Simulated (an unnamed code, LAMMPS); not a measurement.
# Structural relaxation of amorphous 92HfO2-8La2O3 (mol %) (79 atoms)

Aim: bring amorphous 92HfO2-8La2O3 (mol %) (79 atoms) to a nearby minimum of the energy and see what moves.

Main program and level: unnamed code; Kohn-Sham DFT, PBE, PAW (set soft_2), plane waves.

## Step 1: Set-up

The cell holds 79 atoms: 23 Hf, 4 La and 52 O. Its edges and angles: a = 10.433 Å, b = 10.433 Å, c = 10.433 Å, α = 90.0°, β = 90.0°, γ = 90.0°. 79 atoms (23 Zr, 4 Nd, 52 O) placed at random at 5.13 g/cm³, melted at 5000 K for 10 ps at fixed volume with the Morse and Coulomb pair potential with partial charges (Pedone, Malavasi, Menziani, Cormack and Segre, J. Phys. Chem. B 110, 11780 (2006)). Quenched from 5000 K to 300 K at 50 K/ps and fixed volume, held 5 ps, then minimised at fixed cell. Then Zr was replaced by Hf, Nd was replaced by La (the potential has no terms for the new elements, so the cell is a start for a DFT relaxation).

Limits known from the start: The quench rate of 50 K/ps is orders of magnitude faster than experiment, which tends to freeze in extra defects. The starting topology of bonds comes from the classical model. Only the Γ point is sampled in the main run, in a cell whose shortest periodic width is 10 Å. The levels lack spin–orbit coupling, which is large for the heavy elements here.

## Step 2: The classical run that made the cell

A classical potential makes the cell, at a small fraction of what the same run would cost in DFT.

This step: classical MD, Morse and Coulomb pair potential with partial charges (Pedone, Malavasi, Menziani, Cormack and Segre, J. Phys. Chem. B 110, 11780 (2006)) (LAMMPS 22 Jul 2025 - Update 4).

File in.lmp:

```
# melt-quench of Zr23Nd4O52
units metal
atom_style charge
boundary p p p
region box block 0 10.4330 0 10.4330 0 10.4330
create_box 3 box
mass 1 91.2240   # Zr
mass 2 144.2420   # Nd
mass 3 15.9990   # O
create_atoms 1 random 23 40971 NULL overlap 1.5 maxtry 2000
create_atoms 2 random 4 40978 NULL overlap 1.5 maxtry 2000
create_atoms 3 random 52 40985 NULL overlap 1.5 maxtry 2000
pair_style hybrid/overlay pedone 5.5 coul/long 8.0
pair_coeff * * coul/long
pair_coeff 1 3 pedone 0.206237 2.479675 2.436997 1   # Zr-O
pair_coeff 2 3 pedone 0.014580 1.825100 3.398717 3   # Nd-O
pair_coeff 3 3 pedone 0.042395 1.379316 3.618701 22   # O-O
set type 1 charge 2.4
set type 2 charge 1.8
set type 3 charge -1.2
kspace_style pppm 1.0e-4
neigh_modify delay 0 every 1 check yes
thermo_style custom step time temp pe press density
thermo_modify norm yes
timestep 0.002
thermo 100
min_style cg
minimize 1e-4 1e-4 200 2000
reset_timestep 0
velocity all create 5000 40972 mom yes dist gaussian
fix lim all nve/limit 0.05
fix lan all langevin 5000 5000 0.2 40973 zero yes
thermo 500
run 1000 post no
# [... 10 lines left out ...]
thermo 1250
fix md all nvt temp 300 300 0.2
run 2500 post no
unfix md
thermo 100
min_style cg
minimize 0 1e-3 2000 20000
write_dump all custom glass.dump id type xs ys zs modify sort id
```

The run is started by

```
lmp -in in.lmp -log none -nocite
```

The program printed:

```text
LAMMPS (22 Jul 2025 - Update 4)
Created orthogonal box = (0 0 0) to (10.433 10.433 10.433)
Created 23 atoms
Created 4 atoms
Created 52 atoms
PPPM initialization ...
  G vector (1/distance) = 0.38642511
  grid = 12 12 12
  estimated relative force accuracy = 5.2012575e-05
   Step          Time           Temp          PotEng         Press         Density
         0   0              0              1.8717485      1252166.8      5.1282079
        85   0.17           0             -14.355618      15940.476      5.1282079
Minimization stats:
  Stopping criterion = energy tolerance
[... 36 lines left out ...]
     55000   110            275.95881     -14.506591     -68597.929      5.1282079
     55500   111            305.57364     -14.504059     -69634.97       5.1282079
   Step          Time           Temp          PotEng         Press         Density
     55500   111            305.57364     -14.504059     -69634.97       5.1282079
     55511   111.022        305.57364     -14.54202      -75282.241      5.1282079
Minimization stats:
  Stopping criterion = linesearch alpha is zero
  Energy initial, next-to-last, final =
     -14.5040586766585  -14.5420199371337  -14.5420199371337
  Force two-norm initial, final = 11.34874 0.49312022
  Iterations, force evaluations = 11 57
```

## Step 3: Single point at the start

A single point comes first, to see the forces before anything moves.

File input.yaml:

```yaml
crystal:
  lattice:
    - [10.433, 0.0, 0.0]
    - [0.0, 10.433, 0.0]
    - [0.0, 0.0, 10.433]
  atoms:
    - { symbol: Hf, position: [0.93817, 0.77909, 0.41984] }
    - { symbol: Hf, position: [0.82736, 0.69706, 0.82235] }
    - { symbol: Hf, position: [0.66297, 0.85132, 0.53173] }
    - { symbol: Hf, position: [0.90832, 0.99764, 0.97166] }
    - { symbol: Hf, position: [0.55186, 0.03738, 0.88612] }
    - { symbol: Hf, position: [0.1707, 0.58749, 0.31807] }
    - { symbol: Hf, position: [0.44084, 0.66069, 0.89631] }
    - { symbol: Hf, position: [0.39398, 0.75901, 0.17304] }
    - { symbol: Hf, position: [0.71118, 0.81351, 0.13981] }
    - { symbol: Hf, position: [0.04384, 0.27275, 0.77909] }
    - { symbol: Hf, position: [0.49002, 0.07356, 0.28429] }
    - { symbol: Hf, position: [0.1515, 0.94854, 0.24653] }
    - { symbol: Hf, position: [0.14078, 0.56747, 0.68296] }
    - { symbol: Hf, position: [0.02441, 0.93801, 0.64001] }
    - { symbol: Hf, position: [0.7703, 0.32607, 0.92155] }
    - { symbol: Hf, position: [0.8486, 0.14899, 0.24295] }
    - { symbol: Hf, position: [0.40082, 0.31396, 0.7683] }
    - { symbol: Hf, position: [0.93, 0.4014, 0.43023] }
    - { symbol: Hf, position: [0.07577, 0.33022, 0.13306] }
    - { symbol: Hf, position: [0.06421, 0.69071, 0.0321] }
    - { symbol: Hf, position: [0.66339, 0.55224, 0.64257] }
    - { symbol: Hf, position: [0.45929, 0.32759, 0.08698] }
    - { symbol: Hf, position: [0.24363, 0.97933, 0.91438] }
    - { symbol: La, position: [0.42683, 0.43136, 0.44126] }
    - { symbol: La, position: [0.34268, 0.80643, 0.5659] }
    - { symbol: La, position: [0.17769, 0.18924, 0.46143] }
    - { symbol: La, position: [0.73588, 0.16279, 0.58167] }
    - { symbol: O, position: [0.51079, 0.43399, 0.65341] }
    - { symbol: O, position: [0.70734, 0.9361, 0.97031] }
    - { symbol: O, position: [0.01514, 0.41461, 0.61733] }
    - { symbol: O, position: [0.50442, 0.9511, 0.46284] }
    - { symbol: O, position: [0.02603, 0.63594, 0.83959] }
    - { symbol: O, position: [0.27462, 0.69124, 0.02282] }
    - { symbol: O, position: [0.75317, 0.78019, 0.3445] }
    - { symbol: O, position: [0.0748, 0.10744, 0.90165] }
    - { symbol: O, position: [0.05106, 0.7668, 0.23526] }
    - { symbol: O, position: [0.98149, 0.58766, 0.39548] }
    - { symbol: O, position: [0.90047, 0.34409, 0.2353] }
    - { symbol: O, position: [0.59449, 0.23367, 0.83399] }
    - { symbol: O, position: [0.2698, 0.7828, 0.32884] }
    - { symbol: O, position: [0.91027, 0.20322, 0.43308] }
    - { symbol: O, position: [0.7787, 0.49432, 0.80222] }
    - { symbol: O, position: [0.36528, 0.12892, 0.84928] }
    - { symbol: O, position: [0.64692, 0.38119, 0.06309] }
    - { symbol: O, position: [0.84742, 0.93257, 0.53386] }
    - { symbol: O, position: [0.55122, 0.69795, 0.06588] }
    - { symbol: O, position: [0.07646, 0.88781, 0.00691] }
    - { symbol: O, position: [0.42644, 0.87594, 0.88945] }
    - { symbol: O, position: [0.29393, 0.06447, 0.32808] }
    - { symbol: O, position: [0.36388, 0.56886, 0.25506] }
    - { symbol: O, position: [0.85579, 0.72129, 0.02189] }
    - { symbol: O, position: [0.07051, 0.1313, 0.6412] }
    - { symbol: O, position: [0.43284, 0.45135, 0.92102] }
    - { symbol: O, position: [0.20239, 0.91781, 0.72732] }
    - { symbol: O, position: [0.74915, 0.42547, 0.51302] }
    - { symbol: O, position: [0.24064, 0.56118, 0.50468] }
    - { symbol: O, position: [0.1269, 0.37714, 0.34267] }
    - { symbol: O, position: [0.8505, 0.21762, 0.76931] }
    - { symbol: O, position: [0.29417, 0.9317, 0.10852] }
    - { symbol: O, position: [0.20911, 0.38682, 0.76874] }
    - { symbol: O, position: [0.07056, 0.93894, 0.43153] }
    - { symbol: O, position: [0.79148, 0.70397, 0.61775] }
    - { symbol: O, position: [0.85728, 0.95669, 0.17368] }
    - { symbol: O, position: [0.51098, 0.12749, 0.07603] }
    - { symbol: O, position: [0.26315, 0.29904, 0.08352] }
    - { symbol: O, position: [0.67901, 0.11621, 0.33874] }
    - { symbol: O, position: [0.82489, 0.16702, 0.03973] }
    - { symbol: O, position: [0.911, 0.88711, 0.80038] }
    - { symbol: O, position: [0.09654, 0.53022, 0.14022] }
    - { symbol: O, position: [0.54867, 0.68553, 0.53576] }
    - { symbol: O, position: [0.9792, 0.35502, 0.95299] }
    - { symbol: O, position: [0.53994, 0.89102, 0.21366] }
    - { symbol: O, position: [0.05215, 0.12737, 0.20137] }
    - { symbol: O, position: [0.31248, 0.65412, 0.7433] }
    - { symbol: O, position: [0.61892, 0.67876, 0.79928] }
    - { symbol: O, position: [0.62756, 0.98115, 0.69585] }
    - { symbol: O, position: [0.4637, 0.27937, 0.28356] }
    - { symbol: O, position: [0.0576, 0.7422, 0.58823] }
    - { symbol: O, position: [0.35095, 0.25401, 0.57936] }
kpoints:
  mp_grid: { grid: [1, 1, 1] }
hamiltonian:
  xc: pbe
scf:
  occupations: { method: fermi_dirac, width: 0.025 }
output:
  forces: true
```

The run is started by

```
dft run input.yaml --threads 4 --pin off --max-ram 8192MiB --backend cpu --events-out ev --progress --plain --runs-dir out
```

The program printed:

```text
Engine: dft, aarch64-unknown-linux-gnu
Pseudopotentials: kind: paw
Pseudopotential: Hf, paw, valence charge 26, recommended cutoff 420 eV (normal), Hf.paw
Pseudopotential: La, paw, valence charge 11, recommended cutoff 420 eV (normal), La.paw
Pseudopotential: O, paw, valence charge 6, recommended cutoff 420 eV (normal), O.paw
[... 5 lines on functional and potentials left out ...]
Crystal: 79 atoms, lattice volume = 1135.606 Å³
Basis set: ecut = 420 eV, 22119 PW (Γ), exchange–correlation on 144×144×144 points (8 copies of the dense FFT grid, shifted against one another)
Bands: 556, of which v1, the nominal top of the filled ones, is band 477 counted from 1 (476 counted from 0)
Symmetry: 1 space group operations
Space group: P1 (ITA 1), of the structure as read, at distance tolerance 1.0e-4 Å
k-points: 1
[... 7 lines on functional and potentials left out ...]
Initial density: superposition of atomic densities (neutral atoms: chi_scale 0, normalization atom), corrected by the library's trained network
Initial wavefunctions: pseudopotential atomic-orbital guess
Functional: x = pbe(κ = 0.804, μ = 0.219515), c = pbe(β = 0.066725)
SCF iter   1: F=—  HF=-416227.063154 eV  |F-HF|=—  |Δ(HF+E_count)|=         —  Δρ=3.91e-3  dr2=1.88e-1  ethr=1.77e-3  ⟨swp⟩=5.0  Hψ=1740  notcnv=0  defer=29
preconditioner: auto → Resta (q_TF=auto, 2.650 Å⁻¹)  ε∞=5.2  [insulator: Δε(μ)=3.025 eV  Ē_g=16.292 eV  σ=0.025 eV  W_gap=1.00  n_scr=364 (ndim 8)  ℏωp=33.2 eV  f_vac=0.123  D(μ)=0.00/eV (n_scr^D=0)  ε∞_Penn≈5.2]
SCF iter   2: F=—  HF=-416227.044062 eV  |F-HF|=—  |Δ(HF+E_count)|=   1.91e-2  Δρ=1.99e-3  dr2=3.99e-2  ethr=1.97e-5  ⟨swp⟩=2.0  Hψ=1027  notcnv=0  defer=73
SCF iter   3: F=—  HF=-416227.045569 eV  |F-HF|=—  |Δ(HF+E_count)|=   1.51e-3  Δρ=8.74e-4  dr2=1.18e-2  ethr=4.18e-6  ⟨swp⟩=3.0  Hψ=823  notcnv=0  defer=70
automatic band count: iteration 3 solves 553 bands in place of 556: the levels show a gap, and the empty bands left out lie too high to hold charge; the band table lists the bands solved (type scf.n_extra_bands for more)
SCF iter   4: F=—  HF=-416227.045803 eV  |F-HF|=—  |Δ(HF+E_count)|=   2.34e-4  Δρ=2.57e-4  dr2=1.00e-3  ethr=1.23e-6  ⟨swp⟩=3.0  Hψ=955  notcnv=0  defer=70
SCF iter   5: F=—  HF=-416227.046061 eV  |F-HF|=—  |Δ(HF+E_count)|=   2.58e-4  Δρ=1.48e-4  dr2=2.96e-4  ethr=1.05e-7  ⟨swp⟩=2.0  Hψ=965  notcnv=0  defer=70
SCF iter   6: F=—  HF=-416227.046079 eV  |F-HF|=—  |Δ(HF+E_count)|=   1.84e-5  Δρ=5.22e-5  dr2=4.45e-5  ethr=3.11e-8  ⟨swp⟩=2.0  Hψ=955  notcnv=0  defer=70
SCF iter   7: F=—  HF=-416227.048398 eV  |F-HF|=—  |Δ(HF+E_count)|=   2.32e-3  Δρ=3.57e-5  dr2=1.78e-5  ethr=4.67e-9  ⟨swp⟩=2.0  Hψ=1028  notcnv=0  defer=70
SCF iter   8: F=—  HF=-416227.048402 eV  |F-HF|=—  |Δ(HF+E_count)|=   3.98e-6  Δρ=1.52e-5  dr2=3.59e-6  ethr=1.86e-9  ⟨swp⟩=2.0  Hψ=938  notcnv=0  defer=70
SCF iter   9: F=—  HF=-416227.048404 eV  |F-HF|=—  |Δ(HF+E_count)|=   1.59e-6  Δρ=5.40e-6  dr2=5.94e-7  ethr=3.76e-10  ⟨swp⟩=2.0  Hψ=959  notcnv=0  defer=70
SCF iter  10: F=—  HF=-416227.048404 eV  |F-HF|=—  |Δ(HF+E_count)|=   4.36e-7  Δρ=5.76e-6  dr2=3.85e-7  ethr=6.23e-11  ⟨swp⟩=3.0  Hψ=958  notcnv=0  defer=70
SCF iter  11: F=-416227.048404 eV  HF=-416227.048404 eV  |F-HF|=1.65e-8  |Δ(HF+E_count)|=   1.07e-8  Δρ=1.58e-6  dr2=3.95e-8  ethr=1.05e-11  ⟨swp⟩=3.0  Hψ=2348  notcnv=0
SCF 1 converged in 11 iterations: F = -416227.048404 eV  dr2 = 3.95e-8
  greatest PAW one-centre occupation: 0.999 electrons in one spin orbital (limit 2), on the Hf atom at site 20 (counted from 0), in its partial waves of l = 0
SCF converged after 11 iterations
Free energy (F): -416227.048404 eV
Harris-Foulkes:  -416227.048404 eV  (|F-HF|=1.65e-8)
Internal energy: -416227.048404 eV  (E = F + TS)
E sigma→0 (E₀):  -416227.048404 eV
Fermi energy:    12.460396 eV
--- Per-component energies (eV) ---
  E_band       = -3227.495665
  E_kinetic    = 19427.875968
  E_local      = -182501.815338  (includes V_loc(G=0)·N_el)
  E_nonlocal   = -25724.326234
  E_hartree    = 83210.191133
  E_xc         = -11257.216778
  E_vxc        = -11557.033808  (∫ρ·V_xc dr)
  E_paw        = -189185.617957  (= ΣΔE_a)
  E_vpaw       = 30707.297762  (= ΣTr[D̂ρ^β])
  E_aug_tail   = 0.127302  (compensation charges beyond the density's cutoff)
  E_ewald      = -110196.266500
  E_smearing   = -0.000000  (= −TS)
  E_closure    = 0.000000  (closes the sum)
  Σ components = -416227.048404   (vs F -416227.048404, Δ=0.00e0)
--- Forces (eV/Å), atoms counted from 1 ---
  atom   1  Hf     0.10592394    -0.74440694    -1.20444039
  atom   2  Hf    -0.12514241     0.15879324     0.21705413
  atom   3  Hf    -0.78537306     0.00582589    -0.01309669
  atom   4  Hf     0.23465122     0.33883100     0.37677722
  atom   5  Hf     0.35257626    -0.16130476    -0.28420271
  atom   6  Hf     0.18216921     0.53568755    -0.45938608
  atom   7  Hf     0.39472541    -0.63197811    -0.59970807
  atom   8  Hf    -0.58734849    -0.05110453    -0.14842156
  atom   9  Hf    -0.37235364     0.91712938     0.16681462
  atom  10  Hf    -0.29491660    -0.57513950     0.61688995
  atom  11  Hf     0.57098695     0.02750393    -0.51705135
  atom  12  Hf     0.15022687     0.19194565    -0.89101433
  atom  13  Hf     0.17254865    -0.50785567    -0.20984919
  atom  14  Hf     0.56016598     0.11663268     1.66590269
[...]
atom  78  O      0.08215538     0.24132464    -0.00244457
  atom  79  O      0.40694994     0.63635307     0.12402343
  max |Σ_I F_I| component: 3.97e-5 eV/Å
```

The job ended after 20 s (4 threads of Arm Neoverse V2, shared host; peak memory 1.9 GiB; 78 s of CPU time).

The column dr2 measures how far the density is from self-consistency, as an energy; F and HF (Harris–Foulkes) agree once it is small.

Numbers from this run:

```
free energy            : -416227.0484 eV
free energy per atom   : -5268.6968 eV/atom
SCF cycles             : 11
r.m.s. force component : 0.3864 eV/Å
longest force          : 1.761 eV/Å
Fermi energy           : 12.46 eV
```

The r.m.s. force component of 0.39 eV/Å sets the starting point.

Neighbours are counted within 2.82 Å (O-Hf), 3.19 Å (O-La).

Length of the force by element and coordination:

```csv
element,coordination,atoms,mean length of the force (eV/Å),spread,least,most
Hf,all,23,0.882,0.425,0.265,1.76
Hf,5,1,1.53,0,1.53,1.53
Hf,6,19,0.826,0.420,0.265,1.76
Hf,7,3,1.02,0.291,0.729,1.42
La,all,4,0.412,0.0686,0.357,0.528
La,6,1,0.399,0,0.399,0.399
La,7,3,0.417,0.0787,0.357,0.528
O,all,52,0.447,0.207,0.0821,0.951
O,2,2,0.904,0.0476,0.856,0.951
O,3,37,0.415,0.200,0.0821,0.841
O,4,13,0.468,0.146,0.255,0.822
```

(Continued in part 2 of 4.)

[Long decimals in the printed logs are rounded to 6 places.]

[Logs are printed without paths, hosts, clocks, repeated set-up lines and the standing remarks that a program may print on its own settings, such as how far it seeks lower states.]

[Hosts, paths, dates, database ids (printed as entryN), source tags and the programs' standing remarks are cut or masked in the printed files.]

[A walk said to have stopped at its limit may instead have ended on an SCF cycle that didn't converge.]
